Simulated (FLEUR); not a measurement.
**GdS: parallel and opposed starts**

Wanted: the moments of GdS and the energy of each order that was tried.

Method: LDA (VWN) with U = 6.7 eV, J = 0.7 eV on Gd f; all-electron FLAPW, Dirac cores, scalar-relativistic bands, in FLEUR MaX-R8.1.

This is a report of a sequence of runs, with most program output left out.

**1. Set-up**

The structure is cubic, space group Fm-3m (No. 225). Conventional cell: a = 5.591 Å, b = 5.591 Å, c = 5.591 Å, α = 90.00°, β = 90.00°, γ = 90.00°. Nearest to Gd lie 6 S at 2.80 Å. S has 6 Gd at 2.80 Å nearest. Farther neighbours and most contacts between anions are not listed.

The cell comes from a database of computed structures and need not be the stable phase.

**2. Order 1, typed as ferro +**

The parallel start is the test of whether parallel moments hold. A Hubbard U acts on the open shell, since semilocal functionals spread its electrons too much.

The file n_mmp_mat seeds the f occupations with whole cubic orbitals by Hund's first rule, so that the U acts from the first pass. inpgen writes inp.xml from crystal.txt; cutoffs, mixing, functional, smearing and local orbitals are then set in the file. The k list default-1 (kpts.xml, not shown) is a Γ-centred 6×6×6 mesh; where the ranks do not divide the number of points, some are split in two of half the weight.

Input file inp.xml:

```
<?xml version="1.0" encoding="UTF-8" standalone="no"?>
<fleurInput fleurInputVersion="0.39">
   <comment>
      GdS
   </comment>
   <calculationSetup>
      <cutoffs Kmax="3.69" Gmax="11.1" GmaxXC="11.1" numbands="0"/>
      <scfLoop itmax="130" minDistance="0.0001" maxIterBroyd="15" imix="Anderson" alpha="0.05" precondParam="0.0" spinf="2.0" sdNocoIR="T"/>
      <coreElectrons ctail="T" frcor="F" kcrel="0" coretail_lmax="0"/>
      <xcFunctional name="vwn" relativisticCorrections="F"/>
      <magnetism jspins="2"/>
      <soc l_soc="F" theta="0.0" phi="0.0" spav="F"/>
      <expertModes spex="0" secvar="F"/>
      <geometryOptimization l_f="F" forcealpha="1.0" forcemix="BFGS" epsdisp="0.00001" epsforce="0.00001"/>
      <ldaU l_linMix="F" mixParam="0.05" spinf="1.0"/>
   </calculationSetup>
   <cell>
      <bzIntegration valenceElectrons="24.0" mode="hist" fermiSmearingEnergy="0.00293995">
         <kPointListSelection listName="default-1"/>
         <xi:include xmlns:xi="http://www.w3.org/2001/XInclude" href="kpts.xml"> </xi:include>
      </bzIntegration>
      <xi:include xmlns:xi="http://www.w3.org/2001/XInclude" href="sym.xml"> </xi:include>
      <bulkLattice scale="1.0">
         <bravaisMatrix>
            <row-1>    0.0000000000000000     5.2829153233779733     5.2829153233779733</row-1>
            <row-2>    5.2829153233779733     0.0000000000000000     5.2829153233779733</row-2>
            <row-3>    5.2829153233779733     5.2829153233779733     0.0000000000000000</row-3>
         </bravaisMatrix>
      </bulkLattice>
   </cell>
   <atomSpecies>
      <species name="Gadolinium7.000" element="Gd" atomicNumber="64">
         <mtSphere radius="2.8" gridPoints="925" logIncrement="0.014"/>
         <atomicCutoffs lmax="10" lnonsphr="8"/>
         <electronConfig flipSpins="F">
            <coreConfig>(1s1/2) (2s1/2) (2p1/2) (2p3/2) (3s1/2) (3p1/2) (3p3/2) (4s1/2) (3d3/2) (3d5/2) (4p1/2) (4p3/2) (4d3/2) (4d5/2)</coreConfig>
            <valenceConfig>(5s1/2) (5p1/2) (5p3/2) (6s1/2) (4f5/2) (4f7/2) (5d3/2) (5d5/2)</valenceConfig>
            <stateOccupation state="(4f5/2)" spinUp="2.5" spinDown="0.5"/>
            <stateOccupation state="(4f7/2)" spinUp="4.0" spinDown="0.0"/>
            <stateOccupation state="(5d3/2)" spinUp="0.4" spinDown="0.0"/>
            <stateOccupation state="(5d5/2)" spinUp="0.6" spinDown="0.0"/>
         </electronConfig>
         <energyParameters s="6" p="6" d="5" f="4"/>
         <ldaU l="3" U="6.7" J="0.7" l_amf="F"/>
         <lo type="SCLO" l="0" n="5" eDeriv="0"/>
         <lo type="SCLO" l="1" n="5" eDeriv="0"/>
      </species>
      <species name="Sulfur (S)" element="S" atomicNumber="16">
         <mtSphere radius="2.03" gridPoints="671" logIncrement="0.017"/>
         <atomicCutoffs lmax="8" lnonsphr="6"/>
         <electronConfig flipSpins="F">
            <coreConfig>(1s1/2) (2s1/2) (2p1/2) (2p3/2)</coreConfig>
            <valenceConfig>(3s1/2) (3p1/2) (3p3/2)</valenceConfig>
            <stateOccupation state="(3p1/2)" spinUp="0.666667" spinDown="0.666667"/>
            <stateOccupation state="(3p3/2)" spinUp="1.333333" spinDown="1.333333"/>
         </electronConfig>
         <energyParameters s="3" p="3" d="3" f="4"/>
      </species>
   </atomSpecies>
   <atomGroups>
      <atomGroup species="Gadolinium7.000">
         <relPos label="                   1">.0000000000 .0000000000 .0000000000</relPos>
         <force calculate="T" relaxXYZ="TTT"/>
      </atomGroup>
      <atomGroup species="Sulfur (S)">
         <relPos label="                   2">1.000/2.000 1.000/2.000 1.000/2.000</relPos>
         <force calculate="T" relaxXYZ="TTT"/>
      </atomGroup>
   </atomGroups>
   <output dos="F" band="F" slice="F">
      <bandDOS minEnergy="-.5*Htr" maxEnergy="0.5*Htr" sigma="0.015" storeEVData="T"/>
      <plotting iplot="0" polar="F">
         <plot TwoD="T" vec1="  1.0  0.0  0.0" vec2="  0.0  1.0  0.0" vec3="  0.0  0.0  1.0" zero="  0.0  0.0  0.0" file="plot"/>
      </plotting>
      <moessbauerParams electricFieldGradient="F" isomerShift="F" coreHyperfine="F" valenceHyperfine="F"/>
   </output>
</fleurInput>
```

Input file crystal.txt:

```
GdS
&input film=F cartesian=F /
0.00000000000  2.79559839630  2.79559839630
2.79559839630  0.00000000000  2.79559839630
2.79559839630  2.79559839630  0.00000000000
1.8897261246
1.0 1.0 1.0

2
64 0.00000000000  0.00000000000  0.00000000000 : 7.000
16 0.50000000000  0.50000000000  0.50000000000

&kpt div1=6 div2=6 div3=6 gamma=T /
```

On the command line:

```
$ OMP_NUM_THREADS=1 inpgen -f crystal.txt > inpgen.log  # inp.xml is then edited as shown
$ OMP_NUM_THREADS=1 mpirun -n 4 fleur_MPI > fleur.log
```

The job ended after 7.4 s (4 MPI ranks of Arm Neoverse V1, shared host; peak memory 0.23 GiB; 29 s of CPU time).

Read from the output:

```yaml
free_energy: -317589.1984 eV
program_s_band_gap_on_this_mesh_in_a_metal_only_a_level_spacing: 0 eV
magnetization: 7.086 μB
final_state: ferromagnetic
largest_moment: 7.063 μB
```

After 15 cycles the largest moment stands at 7.06 μB.

**3. Order 2, typed as antiferro q=(0,0,1/2) +-**

Reversing part of the moments tests the sign of the couplings between them.

This order needs a doubled cell of 4 atoms. The mesh is halved along the doubled vector, so that both cells sample the same points. The k list default-1 (kpts.xml, not shown) is a Γ-centred 6×6×3 mesh.

Changes to inp.xml since step 2:

```diff
@@ -17,3 +17,3 @@
    <cell>
-      <bzIntegration valenceElectrons="24.0" mode="hist" fermiSmearingEnergy="0.00293995">
+      <bzIntegration valenceElectrons="48.0" mode="hist" fermiSmearingEnergy="0.00293995">
          <kPointListSelection listName="default-1"/>
@@ -26,3 +26,3 @@
             <row-2>    5.2829153233779733     0.0000000000000000     5.2829153233779733</row-2>
-            <row-3>    5.2829153233779733     5.2829153233779733     0.0000000000000000</row-3>
+            <row-3>   10.5658306467559466    10.5658306467559466     0.0000000000000000</row-3>
          </bravaisMatrix>
@@ -41,2 +41,18 @@
             <stateOccupation state="(5d5/2)" spinUp="0.6" spinDown="0.0"/>
+         </electronConfig>
+         <energyParameters s="6" p="6" d="5" f="4"/>
+         <ldaU l="3" U="6.7" J="0.7" l_amf="F"/>
+         <lo type="SCLO" l="0" n="5" eDeriv="0"/>
+         <lo type="SCLO" l="1" n="5" eDeriv="0"/>
+      </species>
+      <species name="Gadolinium-7.000" element="Gd" atomicNumber="64">
+         <mtSphere radius="2.8" gridPoints="925" logIncrement="0.014"/>
+         <atomicCutoffs lmax="10" lnonsphr="8"/>
+         <electronConfig flipSpins="F">
+            <coreConfig>(1s1/2) (2s1/2) (2p1/2) (2p3/2) (3s1/2) (3p1/2) (3p3/2) (4s1/2) (3d3/2) (3d5/2) (4p1/2) (4p3/2) (4d3/2) (4d5/2)</coreConfig>
+            <valenceConfig>(5s1/2) (5p1/2) (5p3/2) (6s1/2) (4f5/2) (4f7/2) (5d3/2) (5d5/2)</valenceConfig>
+            <stateOccupation state="(4f5/2)" spinUp="0.5" spinDown="2.5"/>
+            <stateOccupation state="(4f7/2)" spinUp="0.0" spinDown="4.0"/>
+            <stateOccupation state="(5d3/2)" spinUp="0.0" spinDown="0.4"/>
+            <stateOccupation state="(5d5/2)" spinUp="0.0" spinDown="0.6"/>
          </electronConfig>
@@ -64,4 +80,9 @@
       </atomGroup>
+      <atomGroup species="Gadolinium-7.000">
+         <relPos label="                   2">.0000000000 .0000000000 1.000/2.000</relPos>
+         <force calculate="T" relaxXYZ="TTT"/>
+      </atomGroup>
       <atomGroup species="Sulfur (S)">
-         <relPos label="                   2">1.000/2.000 1.000/2.000 1.000/2.000</relPos>
+         <relPos label="                   3">1.000/2.000 1.000/2.000 1.000/4.000</relPos>
+         <relPos label="                   4">1.000/2.000 1.000/2.000 -1.000/4.000</relPos>
          <force calculate="T" relaxXYZ="TTT"/>
```

Input file crystal.txt:

```
GdS
&input film=F cartesian=F /
0.00000000000  2.79559839630  2.79559839630
2.79559839630  0.00000000000  2.79559839630
5.59119679260  5.59119679260  0.00000000000
1.8897261246
1.0 1.0 1.0

4
64 0.00000000000  0.00000000000  0.00000000000 : 7.000
64 0.00000000000  0.00000000000  0.50000000000 : -7.000
16 0.50000000000  0.50000000000  0.25000000000
16 0.50000000000  0.50000000000  0.75000000000

&kpt div1=6 div2=6 div3=3 gamma=T /
```

Run time: 40 s. Hardware: 4 MPI ranks; peak memory 0.44 GiB.

Spin moment in the muffin-tin sphere by atom:

| atom | spin moment in the muffin-tin sphere (μB) |
| --- | --- |
| Gd1 | 7.14 |
| Gd2 | -7.14 |
| S3 | 0.00 |
| S4 | 0.00 |

Numbers from this step:

* free energy: -635178.4442 eV
* program's band gap on this mesh (in a metal only a level spacing): 1.39e-7 eV
* magnetization: 0 μB
* final state: antiferromagnetic

It lies 23.7 meV a seeded atom under the first start, and its largest moment is 7.14 μB against 7.06 μB.

**4. Start 3: antiferro q=(0,1/2,1/2) +-**

An opposed order shows whether neighbours prefer unlike signs.

This order needs a doubled cell of 4 atoms. The mesh is halved along the doubled vector, so that both cells sample the same points. The k list default-1 (kpts.xml, not shown) is a Γ-centred 6×3×6 mesh.

Changes to inp.xml since step 3:

```diff
@@ -25,4 +25,4 @@
             <row-1>    0.0000000000000000     5.2829153233779733     5.2829153233779733</row-1>
-            <row-2>    5.2829153233779733     0.0000000000000000     5.2829153233779733</row-2>
-            <row-3>   10.5658306467559466    10.5658306467559466     0.0000000000000000</row-3>
+            <row-2>   10.5658306467559466     0.0000000000000000    10.5658306467559466</row-2>
+            <row-3>   10.5658306467559466     5.2829153233779733     5.2829153233779733</row-3>
          </bravaisMatrix>
@@ -81,3 +81,3 @@
       <atomGroup species="Gadolinium-7.000">
-         <relPos label="                   2">.0000000000 .0000000000 1.000/2.000</relPos>
+         <relPos label="                   2">.0000000000 1.000/2.000 .0000000000</relPos>
          <force calculate="T" relaxXYZ="TTT"/>
@@ -85,4 +85,7 @@
       <atomGroup species="Sulfur (S)">
-         <relPos label="                   3">1.000/2.000 1.000/2.000 1.000/4.000</relPos>
-         <relPos label="                   4">1.000/2.000 1.000/2.000 -1.000/4.000</relPos>
+         <relPos label="                   3">1.000/2.000 .0000000000 1.000/2.000</relPos>
+         <force calculate="T" relaxXYZ="TTT"/>
+      </atomGroup>
+      <atomGroup species="Sulfur (S)">
+         <relPos label="                   4">1.000/2.000 1.000/2.000 1.000/2.000</relPos>
          <force calculate="T" relaxXYZ="TTT"/>
```

Input file crystal.txt:

```
GdS
&input film=F cartesian=F /
0.00000000000  2.79559839630  2.79559839630
5.59119679260  0.00000000000  5.59119679260
5.59119679260  2.79559839630  2.79559839630
1.8897261246
1.0 1.0 1.0

4
64 0.00000000000  0.00000000000  0.00000000000 : 7.000
64 0.00000000000  0.50000000000  0.00000000000 : -7.000
16 0.50000000000  0.00000000000  0.50000000000
16 0.50000000000  0.50000000000  0.50000000000

&kpt div1=6 div2=3 div3=6 gamma=T /
```

Wall time 46 s (4 MPI ranks); peak memory 0.46 GiB; 3.1 min of CPU time.

Spin moment in the muffin-tin sphere by atom:

| atom | spin moment in the muffin-tin sphere (μB) |
| --- | --- |
| Gd1 | 7.09 |
| Gd2 | -7.09 |
| S3 | 0.01 |
| S4 | -0.01 |

Read from the output:

* free energy: -635178.4133 eV
* program's band gap on this mesh (in a metal only a level spacing): 0 eV
* magnetization: 0 μB
* final state: antiferromagnetic

It lies 8.23 meV a seeded atom under the first start, and its largest moment is 7.09 μB against 7.06 μB.

**5. A faulty input**

A slip in the input shows what the program catches and what it lets pass.

Changes to inp.xml since step 2:

```diff
@@ -7,3 +7,3 @@
       <cutoffs Kmax="3.69" Gmax="11.1" GmaxXC="11.1" numbands="0"/>
-      <scfLoop itmax="130" minDistance="0.0001" maxIterBroyd="15" imix="Anderson" alpha="0.05" precondParam="0.0" spinf="2.0" sdNocoIR="T"/>
+      <scfLoop itmax="100" minDistance="0.0001" maxIterBroyd="15" imix="Anderson" alpha="0.05" precondParam="0.0" spinf="2.0" sdNocoIR="T"/>
       <coreElectrons ctail="T" frcor="F" kcrel="0" coretail_lmax="0"/>
```

Changes to crystal.txt since step 2:

```diff
@@ -12,2 +12,2 @@
 
-&kpt div1=6 div2=6 div3=6 gamma=T /
+&kpt div1=1 div2=1 div3=1 gamma=T /
```

On the command line:

```
$ OMP_NUM_THREADS=1 inpgen -f crystal.txt > inpgen.log  # inp.xml is then edited as shown
$ OMP_NUM_THREADS=4 fleur_MPI > fleur.log
```

Wall time 10 s (1 MPI rank); peak memory 0.1 GiB.

Convergence was reached, yet the input spoils the result.

The fault in the input: one k-point for a small cell.

The two runs compared:

```
           quantity    this run   first run  difference
largest moment (μB)      7.3124      7.0626       0.250
 magnetization (μB)           8       7.086       0.914
   free energy (eV)  -317578.49  -317589.20        10.7
```

The two runs differ clearly in the magnetization: 8 μB against 7.09 μB.

A single point can't sample the zone of a small cell; the mesh must follow the cell's size.

**6. The states side by side**

Free energies are divided by the number of seeded atoms, so that cells of unlike size compare. Wavevectors q in the names are fractions of the primitive cell's reciprocal vectors.

Orders:

| start | final state | typed order kept | energy over the lowest (meV a seeded atom) | largest sphere moment (μB) | net moment (μB a primitive cell) | mesh matched | CPU time (s) |
| --- | --- | --- | --- | --- | --- | --- | --- |
| ferro + | ferromagnetic | yes | 23.67 | 7.063 | 7.086 | yes | 29.26 |
| antiferro q=(0,0,1/2) +- | antiferromagnetic | yes | 0 | 7.138 | 0 | yes | 160.9 |
| antiferro q=(0,1/2,1/2) +- | antiferromagnetic | yes | 15.44 | 7.091 | 0 | yes | 185.3 |

**7. Spin–orbit coupling, moments along [001]**

Spin–orbit coupling ties the spins to the lattice and lets orbital moments form.

A new self-consistent run of the start antiferro q=(0,0,1/2) +-, with the moments along z. Here n_mmp_mat seeds f states of whole m by Hund's three rules. The k list default-1 (kpts.xml, not shown) is a Γ-centred 6×6×3 mesh.

Changes to inp.xml since step 2:

```diff
@@ -6,3 +6,3 @@
    <calculationSetup>
-      <cutoffs Kmax="3.69" Gmax="11.1" GmaxXC="11.1" numbands="0"/>
+      <cutoffs Kmax="3.69" Gmax="11.1" GmaxXC="11.1" numbands="128"/>
       <scfLoop itmax="130" minDistance="0.0001" maxIterBroyd="15" imix="Anderson" alpha="0.05" precondParam="0.0" spinf="2.0" sdNocoIR="T"/>
@@ -11,3 +11,3 @@
       <magnetism jspins="2"/>
-      <soc l_soc="F" theta="0.0" phi="0.0" spav="F"/>
+      <soc l_soc="T" theta="0.0" phi="0.0" spav="F"/>
       <expertModes spex="0" secvar="F"/>
@@ -17,3 +17,3 @@
    <cell>
-      <bzIntegration valenceElectrons="24.0" mode="hist" fermiSmearingEnergy="0.00293995">
+      <bzIntegration valenceElectrons="48.0" mode="hist" fermiSmearingEnergy="0.00293995">
          <kPointListSelection listName="default-1"/>
@@ -26,3 +26,3 @@
             <row-2>    5.2829153233779733     0.0000000000000000     5.2829153233779733</row-2>
-            <row-3>    5.2829153233779733     5.2829153233779733     0.0000000000000000</row-3>
+            <row-3>   10.5658306467559466    10.5658306467559466     0.0000000000000000</row-3>
          </bravaisMatrix>
@@ -41,2 +41,18 @@
             <stateOccupation state="(5d5/2)" spinUp="0.6" spinDown="0.0"/>
+         </electronConfig>
+         <energyParameters s="6" p="6" d="5" f="4"/>
+         <ldaU l="3" U="6.7" J="0.7" l_amf="F"/>
+         <lo type="SCLO" l="0" n="5" eDeriv="0"/>
+         <lo type="SCLO" l="1" n="5" eDeriv="0"/>
+      </species>
+      <species name="Gadolinium-7.000" element="Gd" atomicNumber="64">
+         <mtSphere radius="2.8" gridPoints="925" logIncrement="0.014"/>
+         <atomicCutoffs lmax="10" lnonsphr="8"/>
+         <electronConfig flipSpins="F">
+            <coreConfig>(1s1/2) (2s1/2) (2p1/2) (2p3/2) (3s1/2) (3p1/2) (3p3/2) (4s1/2) (3d3/2) (3d5/2) (4p1/2) (4p3/2) (4d3/2) (4d5/2)</coreConfig>
+            <valenceConfig>(5s1/2) (5p1/2) (5p3/2) (6s1/2) (4f5/2) (4f7/2) (5d3/2) (5d5/2)</valenceConfig>
+            <stateOccupation state="(4f5/2)" spinUp="0.5" spinDown="2.5"/>
+            <stateOccupation state="(4f7/2)" spinUp="0.0" spinDown="4.0"/>
+            <stateOccupation state="(5d3/2)" spinUp="0.0" spinDown="0.4"/>
+            <stateOccupation state="(5d5/2)" spinUp="0.0" spinDown="0.6"/>
          </electronConfig>
@@ -64,4 +80,9 @@
       </atomGroup>
+      <atomGroup species="Gadolinium-7.000">
+         <relPos label="                   2">.0000000000 .0000000000 1.000/2.000</relPos>
+         <force calculate="T" relaxXYZ="TTT"/>
+      </atomGroup>
       <atomGroup species="Sulfur (S)">
-         <relPos label="                   2">1.000/2.000 1.000/2.000 1.000/2.000</relPos>
+         <relPos label="                   3">1.000/2.000 1.000/2.000 1.000/4.000</relPos>
+         <relPos label="                   4">1.000/2.000 1.000/2.000 -1.000/4.000</relPos>
          <force calculate="T" relaxXYZ="TTT"/>
```

Input file crystal.txt:

```
GdS
&input film=F cartesian=F /
0.00000000000  2.79559839630  2.79559839630
2.79559839630  0.00000000000  2.79559839630
5.59119679260  5.59119679260  0.00000000000
1.8897261246
1.0 1.0 1.0

4
64 0.00000000000  0.00000000000  0.00000000000 : 7.000
64 0.00000000000  0.00000000000  0.50000000000 : -7.000
16 0.50000000000  0.50000000000  0.25000000000
16 0.50000000000  0.50000000000  0.75000000000

&soc 0.0000000 0.0000000 /
&kpt div1=6 div2=6 div3=3 gamma=T /
```

On the command line:

```
$ OMP_NUM_THREADS=1 inpgen -f crystal.txt > inpgen.log  # inp.xml is then edited as shown
$ OMP_NUM_THREADS=1 mpirun -n 4 fleur_MPI > fleur.log
```

Wall time 4 min (4 MPI ranks); peak memory 0.8 GiB.

Spin moment in the muffin-tin sphere by atom:

```csv
atom,spin moment in the muffin-tin sphere (μB)
Gd1,7.13
Gd2,-7.13
S3,0.00
S4,0.00
```

This step gave:

| Property | Result |
| --- | --- |
| free energy | -635179.1588 eV |
| program's band gap on this mesh (in a metal only a level spacing) | 4.87e-6 eV |
| magnetization | 0 μB |
| final state | antiferromagnetic |
| orbital moment along the spin | -0.00637 μB |

Orbital moment in the sphere, along the spin axis by atom:

```csv
atom,"orbital moment in the sphere, along the spin axis (μB)"
Gd1,-0.0064
Gd2,0.0064
S3,0.0000
S4,0.0000
```

**8. Summary of results**

- lowest state found: antiferromagnetic (typed antiferro q=(0,0,1/2) +-)
- largest site spin moment: 7.14 μB
- next finished state: antiferromagnetic, 15.4 meV a seeded atom higher
- orbital moment on the atom of largest spin, along its spin (spin–orbit run): -0.00637 μB
- spin plus orbital moment: Gd 7.12 μB

**Reading.** The lowest state found is antiferromagnetic, reached from the start antiferro q=(0,0,1/2) +-, with moments up to 7.14 μB. The next finished state costs 15 meV a seeded atom. The shell is near half filling, where Hund's rules give no orbital moment. Only 3 starts were tried; other patterns of signs, canted and longer-period orders were not. The f shell is half filled, so the spin-only picture is fair.

[Logs and program files are shortened in this print: banners, set-up blocks, solver, clock and traceback lines can be left out without a mark of their own.]

[Logs are printed without paths, hosts, clocks, repeated set-up lines and the standing remarks that a program may print on its own settings, such as how far it seeks lower states.]

[Hosts, paths, dates, database ids (printed as entryN), source tags and the programs' standing remarks are cut or masked in the printed files.]

[Where a cell is said to come from a database of computed structures, the database is the Materials Project.]
